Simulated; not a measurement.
# Cu_Al (0) in a 72-atom cell of AlN (P6_3mc)

One charge state (0) of a substitutional impurity in AlN (P6_3mc), run in a cell of 72 host atoms with 1 Al taken out and 1 Cu put in.

Method: plane-wave PAW DFT, r2SCAN; relaxation and single points of a defect supercell.

This is a report of a sequence of runs, with most program output left out.

### Step 1. Starting point

The cell holds 72 atoms: 35 Al, 36 N and 1 Cu. Cell: a = 9.320 Å, b = 9.320 Å, c = 9.956 Å, α = 90.0°, β = 90.0°, γ = 120.0°. It derives from AlN (space group P6_3mc). Nearest the centre at fractional (0.444, 0.556, 0.500): Cu34 at 0.00 Å, N11 at 1.89 Å, N43 at 1.89 Å, N35 at 1.89 Å, N40 at 1.90 Å, Al9 at 3.07 Å, Al13 at 3.07 Å, Al41 at 3.07 Å.

Screening for the image-charge correction: ε∞ = (4.49, 4.49, 4.72), ε0 = (8.15, 8.15, 9.65), computed on the host (DFPT, PBEsol, on the r2SCAN cell), and a cell off the functional's own equilibrium shifts the ionic part.

The cell's shortest repeat is 9.3 Å.

### Step 2. Relaxing the atoms, r2SCAN

Random displacements of about 0.05 Å break the site symmetry at the start, so that the relaxation can reach a distorted minimum if there is one. Forces are taken at one point at (¼, ¼, ¼).

The input, q0.relax/input.yaml:

```yaml
crystal:
  lattice:
    - [9.31956554, 9.0e-08, 0.0]
    - [-4.65978284, 8.07098046, 0.0]
    - [0.0, 0.0, 9.95647772]
  atoms:
    - { symbol: Al, position: [0.22222222, 0.11111111, 0.24960167] }
    - { symbol: Al, position: [0.11111111, 0.22222222, 0.49960167] }
    - { symbol: "N", position: [0.22222222, 0.11111111, 0.44039833] }
    - { symbol: "N", position: [0.11111111, 0.22222222, 0.19039833] }
    - { symbol: Al, position: [0.22222222, 0.11111111, 0.74960167] }
    - { symbol: Al, position: [0.11111111, 0.22222222, 0.99960167] }
    - { symbol: "N", position: [0.22222222, 0.11111111, 0.94039833] }
    - { symbol: "N", position: [0.11111111, 0.22222222, 0.69039833] }
    - { symbol: Al, position: [0.22222222, 0.44444444, 0.24960167] }
    - { symbol: Al, position: [0.11111111, 0.55555556, 0.49960167] }
    - { symbol: "N", position: [0.22222222, 0.44444444, 0.44039833] }
    - { symbol: "N", position: [0.11111111, 0.55555556, 0.19039833] }
    - { symbol: Al, position: [0.22222222, 0.44444444, 0.74960167] }
    - { symbol: Al, position: [0.11111111, 0.55555556, 0.99960167] }
    - { symbol: "N", position: [0.22222222, 0.44444444, 0.94039833] }
    - { symbol: "N", position: [0.11111111, 0.55555556, 0.69039833] }
    - { symbol: Al, position: [0.22222222, 0.77777778, 0.24960167] }
    - { symbol: Al, position: [0.11111111, 0.88888889, 0.49960167] }
    - { symbol: "N", position: [0.22222222, 0.77777778, 0.44039833] }
    - { symbol: "N", position: [0.11111111, 0.88888889, 0.19039833] }
    - { symbol: Al, position: [0.22222222, 0.77777778, 0.74960167] }
    - { symbol: Al, position: [0.11111111, 0.88888889, 0.99960167] }
    - { symbol: "N", position: [0.22222222, 0.77777778, 0.94039833] }
    - { symbol: "N", position: [0.11111111, 0.88888889, 0.69039833] }
    - { symbol: Al, position: [0.55555556, 0.11111111, 0.24960167] }
    - { symbol: Al, position: [0.44444444, 0.22222222, 0.49960167] }
    - { symbol: "N", position: [0.55555556, 0.11111111, 0.44039833] }
    - { symbol: "N", position: [0.44444444, 0.22222222, 0.19039833] }
    - { symbol: Al, position: [0.55555556, 0.11111111, 0.74960167] }
    - { symbol: Al, position: [0.44444444, 0.22222222, 0.99960167] }
    - { symbol: "N", position: [0.55555556, 0.11111111, 0.94039833] }
    - { symbol: "N", position: [0.44444444, 0.22222222, 0.69039833] }
    - { symbol: Al, position: [0.55555556, 0.44444444, 0.24960167] }
    - { symbol: Cu, position: [0.44444444, 0.55555556, 0.49960167] }
    - { symbol: "N", position: [0.55555556, 0.44444444, 0.44039833] }
    - { symbol: "N", position: [0.44444444, 0.55555556, 0.19039833] }
    - { symbol: Al, position: [0.55555556, 0.44444444, 0.74960167] }
    - { symbol: Al, position: [0.44444444, 0.55555556, 0.99960167] }
    - { symbol: "N", position: [0.55555556, 0.44444444, 0.94039833] }
    - { symbol: "N", position: [0.44444444, 0.55555556, 0.69039833] }
    - { symbol: Al, position: [0.55555556, 0.77777778, 0.24960167] }
    - { symbol: Al, position: [0.44444444, 0.88888889, 0.49960167] }
    - { symbol: "N", position: [0.55555556, 0.77777778, 0.44039833] }
    - { symbol: "N", position: [0.44444444, 0.88888889, 0.19039833] }
    - { symbol: Al, position: [0.55555556, 0.77777778, 0.74960167] }
    - { symbol: Al, position: [0.44444444, 0.88888889, 0.99960167] }
    - { symbol: "N", position: [0.55555556, 0.77777778, 0.94039833] }
    - { symbol: "N", position: [0.44444444, 0.88888889, 0.69039833] }
    - { symbol: Al, position: [0.88888889, 0.11111111, 0.24960167] }
    - { symbol: Al, position: [0.77777778, 0.22222222, 0.49960167] }
    - { symbol: "N", position: [0.88888889, 0.11111111, 0.44039833] }
    - { symbol: "N", position: [0.77777778, 0.22222222, 0.19039833] }
    - { symbol: Al, position: [0.88888889, 0.11111111, 0.74960167] }
    - { symbol: Al, position: [0.77777778, 0.22222222, 0.99960167] }
    - { symbol: "N", position: [0.88888889, 0.11111111, 0.94039833] }
    - { symbol: "N", position: [0.77777778, 0.22222222, 0.69039833] }
    - { symbol: Al, position: [0.88888889, 0.44444444, 0.24960167] }
    - { symbol: Al, position: [0.77777778, 0.55555556, 0.49960167] }
    - { symbol: "N", position: [0.88888889, 0.44444444, 0.44039833] }
    - { symbol: "N", position: [0.77777778, 0.55555556, 0.19039833] }
    - { symbol: Al, position: [0.88888889, 0.44444444, 0.74960167] }
    - { symbol: Al, position: [0.77777778, 0.55555556, 0.99960167] }
    - { symbol: "N", position: [0.88888889, 0.44444444, 0.94039833] }
    - { symbol: "N", position: [0.77777778, 0.55555556, 0.69039833] }
    - { symbol: Al, position: [0.88888889, 0.77777778, 0.24960167] }
    - { symbol: Al, position: [0.77777778, 0.88888889, 0.49960167] }
    - { symbol: "N", position: [0.88888889, 0.77777778, 0.44039833] }
    - { symbol: "N", position: [0.77777778, 0.88888889, 0.19039833] }
    - { symbol: Al, position: [0.88888889, 0.77777778, 0.74960167] }
    - { symbol: Al, position: [0.77777778, 0.88888889, 0.99960167] }
    - { symbol: "N", position: [0.88888889, 0.77777778, 0.94039833] }
    - { symbol: "N", position: [0.77777778, 0.88888889, 0.69039833] }
  host:
    repeats: [3, 3, 2]
    atoms:
      - { symbol: Al, position: [0.66666667, 0.33333333, 0.49920333] }
      - { symbol: Al, position: [0.33333333, 0.66666667, 0.99920333] }
      - { symbol: "N", position: [0.66666667, 0.33333333, 0.88079667] }
      - { symbol: "N", position: [0.33333333, 0.66666667, 0.38079667] }
basis:
  ecutwfc: 500
  xc_grid: 2
hamiltonian:
  xc: r2scan
  pseudopotentials: { kind: paw, paw: { folder: soft_1 } }
kpoints:
  mp_grid: { grid: [1, 1, 1], shift: [0.25, 0.25, 0.25] }
scf:
  occupations: { method: fixed }
  max_iter: 60
output:
  forces: true
  charged_corrections:
    epsilon: [4.49, 4.49, 4.72]
    static_epsilon: [8.15, 8.15, 9.65]
    defect_position: [0.444444, 0.555556, 0.499602]
relax:
  f_tol: 0.02
  max_steps: 80
  random_displacement: { amplitude: 0.05, seed: 9280 }
checkpoint:
  write: "../q0.relax.run"
  compress: false
  write_wavefunctions: true
  write_every: 100000
```

The run is started by

```sh
> dft run input.yaml --threads 4 --pin off --max-ram 15073MiB --backend cpu --events-out ev --progress --plain --runs-dir out
```

The job ended after 52 s (4 threads of Intel Xeon Platinum 8375C at 2.90GHz (Ice Lake), shared host; peak memory 1.6 GiB).

Residual by cycle:

cycle, log10 residual and a bar from the least value:
```
        1        2.2 ##############################
        6       -0.2 ############
       12       -0.6 ########
       17       -1.1 #####
       22       -0.4 ##########
       28       -0.7 ########
       33       -1.1 #####
       39       -0.8 #######
       44       -1.1 ####
       49       -0.7 #######
       55       -1.1 #####
       60       -1.7
```

The run stopped without converging, so none of its numbers is a property of the system.

After 60 cycles the residual stands at 0.020, against 1.1 at cycle 31 and a least value of 0.011. The cap of 60 cycles in the input ended the loop.

The program's message: “Error: did not converge after 60 iterations: dr2 = 2.01e-2 (threshold 1.00e-5), under the density mixer `msr1`, which `scf.mixing.algorithm: auto` chose by the deck's other keys (type `scf.mixing.algo …”

### Step 3. Geometry

The mend: a small smearing, so that levels that cross can share an electron.

q0.relax_smeared/input.yaml, as its differences from q0.relax/input.yaml of step 2:

```diff
@@ -94,3 +94,3 @@
 scf:
-  occupations: { method: fixed }
+  occupations: { method: fermi_dirac, width: 0.01 }
   max_iter: 60
@@ -107,3 +107,3 @@
 checkpoint:
-  write: "../q0.relax.run"
+  write: "../q0.relax_smeared.run"
   compress: false
```

It took 2.7 min on 4 threads; peak memory 1.8 GiB.

Step by step:

| step | energy less that of the first step (eV) | largest force component (eV/Å) |
| --- | --- | --- |
| 1 | 0.0000 | 2.9381 |
| 2 | -1.6225 | 1.5799 |
| 3 | -1.8116 | 1.3476 |
| 4 | -2.2665 | 0.2349 |
| 5 | -2.2847 | 0.1351 |
| 6 | -2.2913 | 0.0812 |
| 7 | -2.2950 | 0.0618 |
| 8 | -2.2936 | 0.1159 |
| 9 | -2.2969 | 0.0195 |

Relaxation step 8 was tried and not accepted.

The atoms that moved most (Å, from the sites as typed, ahead of the random displacement, the mean shift of all atoms taken out):

| atom | dx | dy | dz | length |
| --- | --- | --- | --- | --- |
| N11 | -0.065 | -0.095 | 0.009 | 0.116 |
| N43 | 0.050 | 0.103 | 0.011 | 0.115 |
| Cu34 | -0.078 | 0.045 | -0.037 | 0.097 |
| N40 | -0.056 | 0.034 | 0.055 | 0.085 |
| N35 | 0.053 | -0.031 | -0.056 | 0.083 |
| Al66 | 0.038 | 0.018 | 0.017 | 0.046 |
| Al2 | 0.003 | -0.041 | 0.016 | 0.044 |
| Al37 | -0.017 | 0.010 | -0.033 | 0.039 |

The largest force component ends at 0.0195 eV/Å, within the tolerance of 0.02 eV/Å. The energy fell by 2.30 eV, counted from the randomly displaced start.

Neighbours of Cu34 at the end:

```
atom  distance (Å)
 N43         1.934
 N11         1.935
 N40         1.992
 N35         2.038
Al41         3.008
 Al9         3.008
Al42         3.032
Al10         3.033
 N36         3.045
Al13         3.092
```

### Step 4. Levels and charges at this geometry

The relaxed structure is kept and the sampling changed to a 2×2×2 shifted mesh. This run also reports how far each state near the gap is spread.

The sampling is now a 2×2×2 shifted mesh.

The input, q0.point/input.yaml:

```yaml
crystal:
  checkpoint: "../q0.relax_smeared.run"
  host: checkpoint
basis:
  ecutwfc: 500
  xc_grid: 2
hamiltonian:
  xc: r2scan
  pseudopotentials: { kind: paw, paw: { folder: soft_1 } }
kpoints:
  mp_grid: { grid: [2, 2, 2], shift: [0.5, 0.5, 0.5] }
scf:
  occupations: { method: fermi_dirac, width: 0.01 }
  max_iter: 60
output:
  forces: true
  eigenvalues: true
  charged_corrections:
    epsilon: [4.49, 4.49, 4.72]
    static_epsilon: [8.15, 8.15, 9.65]
    defect_position: [0.444444, 0.555556, 0.499602]
  eigenstates: { localisation: true }
  populations: true
  band_densities: [{ bands: [v1, v1] }, { bands: [c1, c1] }]
  write_density: true
  write_potential: true
  volumetric_format: npy
checkpoint:
  read: "../q0.relax_smeared.run"
  write: "../q0.point.run"
  compress: false
  write_wavefunctions: false
  write_every: 100000
```

Elapsed: 74 s, on 4 threads; peak memory 4.2 GiB; 4.4 min of CPU time.

Under r2SCAN at a 2×2×2 shifted mesh the largest force component on this structure is 0.13 eV/Å, so it isn't at rest in these settings.

States next to the filling edge at the first k-point, on the run's own zero (eigenstates.tsv). The participation number counts the atoms that a state is spread over, of 72; bands count from 0.

```
spin  band  energy (eV)  occupation  participation  largest share on  share
both   146        6.547        2.00           42.2              Cu34   0.06
both   147        6.588        2.00           30.8              Cu34   0.10
both   148        6.702        2.00           28.1              Cu34   0.11
both   149        6.756        2.00           29.9              Cu34   0.11
both   150        7.409        2.00            4.5              Cu34   0.41
both   151        7.731        1.82            5.0              Cu34   0.36
both   152        7.796        0.03            5.7              Cu34   0.35
both   153       12.979        0.00           67.3               Al1   0.02
both   154       13.008        0.00           65.3              Al38   0.03
both   155       13.119        0.00           69.2               N64   0.02
both   156       13.242        0.00           63.8              Al18   0.03
```

Löwdin populations of the atoms near the centre, and their excess over far atoms of the same element, which can also hold differences between inequivalent host sites (the log counts sites from 0):

```csv
atom,distance from the centre (Å),electrons,excess
Cu34,0.10,17.779,-
N40,1.96,5.975,-0.092
N35,1.96,6.054,-0.013
N43,1.98,6.036,-0.031
N11,1.99,6.039,-0.027
Al37,3.03,1.881,0.017
Al41,3.06,1.889,0.024
Al9,3.06,1.888,0.024
```

Valence density in the ac plane at fractional y = 0.556, through the centre, with atoms of Al and N and Cu within 0.45 Å of it. It is the smooth field of the valence electrons, not physical close to the nuclei.

Ten steps, logarithmic in the rise over the least value, from '0' (0 e/Å³) to '9' (48 e/Å³), each cell a mean:
```
10000011100000111100000111
10000011100000111100000111
00000000000000000000000000
00000000000000000000000000
00000000000000000000000000
01221100012221000012221000
13443100123442100123432100
13443100023442100124442100
02332100012321000013321000
01111000001110000001110000
00000000013542000000000000
00000000027984100000000000
10000011126973111100000111
10000011012331011100000111
00000000000000000000000000
00000000000000000000000000
00000000000000000000000000
01222100011221000012221000
12443100013442100123432100
13443100013443100124442100
02332100012332000013331000
01111000001111000001110000
00000000000000000000000000
00000000000000000000000000
```
Columns run along a (9.3 Å), rows up along c (10.0 Å). Atoms in or near the plane, at fractional coordinates: Al at (0.11, 0.50), N at (0.11, 0.19), Al at (0.11, 0.00), N at (0.11, 0.69), Cu at (0.44, 0.50), N at (0.44, 0.19), Al at (0.44, 0.00), N at (0.44, 0.70), Al at (0.78, 0.50), N at (0.78, 0.19), Al at (0.78, 0.00), N at (0.78, 0.69).

Electrostatic potential energy in the ac plane at fractional y = 0.556, through the centre, with atoms of Al and N and Cu within 0.45 Å of it. With pseudopotentials it is smooth inside the atoms' cores, unlike the true potential.

Values in eV, 13 rows by 16 columns, each cell a mean:
```
  1  -1  -2   2   9   5  -2   0  -1   8   8  -2   1  -3   6   9
  9   6   7   9  10  10   7   6   9  10  10   8   6   7  10  10
  8   9   9   7   2   6   8   8   8   3   4   9   9   9   5   2
  3 -26 -21   4   1   4 -20 -30   0   1   2  -4 -29 -10   3   1
  7 -17 -13   8   9   9  -8 -16   6   9   9   0 -22  -5   9   9
  3  -2  -2   4  10   7 -12 -17   3  11   9   0  -1  -1   8  10
 -2   6   4  -1   9  -1 -37 -40 -12  10   7  -3  10  -1   4   9
  6  -1  -1   7  10   8  -6 -10   6  11  10   3  -2   1   9  10
  9  10  10   9   7   9  10  10  10   8   8  10  10  10   8   7
  6  -4  -3   5  -1   4   1  -5   5   0   1   5  -5   3   3  -1
  4 -31 -29   5   6   7 -20 -36  -3   6   6  -6 -37 -17   7   6
  8  -3  -2   8  10   9   1  -5   6  10  10   5  -6   2  10  10
 -2   3   2   0   9   3  -1   4  -3   8   7  -3   5  -2   5   9
```
Columns run along a (9.3 Å; values clipped at the 3rd and 97th percentile), rows up along c (10.0 Å). Atoms in or near the plane, at fractional coordinates: Al at (0.11, 0.50), N at (0.11, 0.19), Al at (0.11, 0.00), N at (0.11, 0.69), Cu at (0.44, 0.50), N at (0.44, 0.19), Al at (0.44, 0.00), N at (0.44, 0.70), Al at (0.78, 0.50), N at (0.78, 0.19), Al at (0.78, 0.00), N at (0.78, 0.69).

### Step 5. Results

| Quantity | Value |
| --- | --- |
| charge | 0 |
| total moment | none, the run has no spin polarisation |
| energy over the lowest state of this charge, uncorrected | 0.55 eV |
| energy gained in the first finished relaxation of this state as set up | 2.30 eV, from the randomly displaced start |
| largest displacement from the ideal sites | 0.12 Å |
| neighbours of Cu34 | N 1.93, N 1.93, N 1.99, N 2.04, Al 3.01, Al 3.01, Al 3.03, Al 3.03, N 3.05 Å |
| move of Cu34 off its site | 0.10 Å |
| states at the filling edge | filled in part |

In words: At charge 0 the cell relaxes by 2.30 eV from its start (a figure that depends in part on that start) in its first finished relaxation; after the last one (r2SCAN) atoms stand up to 0.12 Å from the ideal sites. place-levels (r2SCAN) holds charge 0 at 2 μB (lowest) and 0 μB (0.55 eV over the lowest), and puts (+1/0) at 0.39 eV and (0/−1) at 1.46 eV above the valence top, with a gap of 4.88 eV. Another run of this charge, with another spin or start, lies 0.55 eV lower under r2SCAN at a 2×2×2 shifted mesh, so this is not the ground state. The energy fell by 2.297 eV from the randomly displaced start; against the sites as typed, N11 ends farthest off, by 0.12 Å, once the mean shift is taken out. Under r2SCAN at a 2×2×2 shifted mesh, some levels at the filling edge are filled in part, under a smearing of 0.01 eV. Fixed occupations did not converge here, and a width of 0.01 eV did. Keep in mind: r2SCAN makes the gap too small and tends to spread out bound carriers; force components of up to 0.13 eV/Å remain in a run at the final settings.

[Logs are printed without paths, hosts, clocks, repeated set-up lines and the standing remarks that a program may print on its own settings, such as how far it seeks lower states.]

[Hosts, paths, dates, database ids (printed as entryN), source tags and the programs' standing remarks are cut or masked in the printed files.]

[A defect's name tells the site on which it was built; relaxed atoms can leave that site.]

[For some hosts the program warned that the k-mesh of the response run may be too coarse for force constants and the static dielectric constant; such warnings are not shown here.]
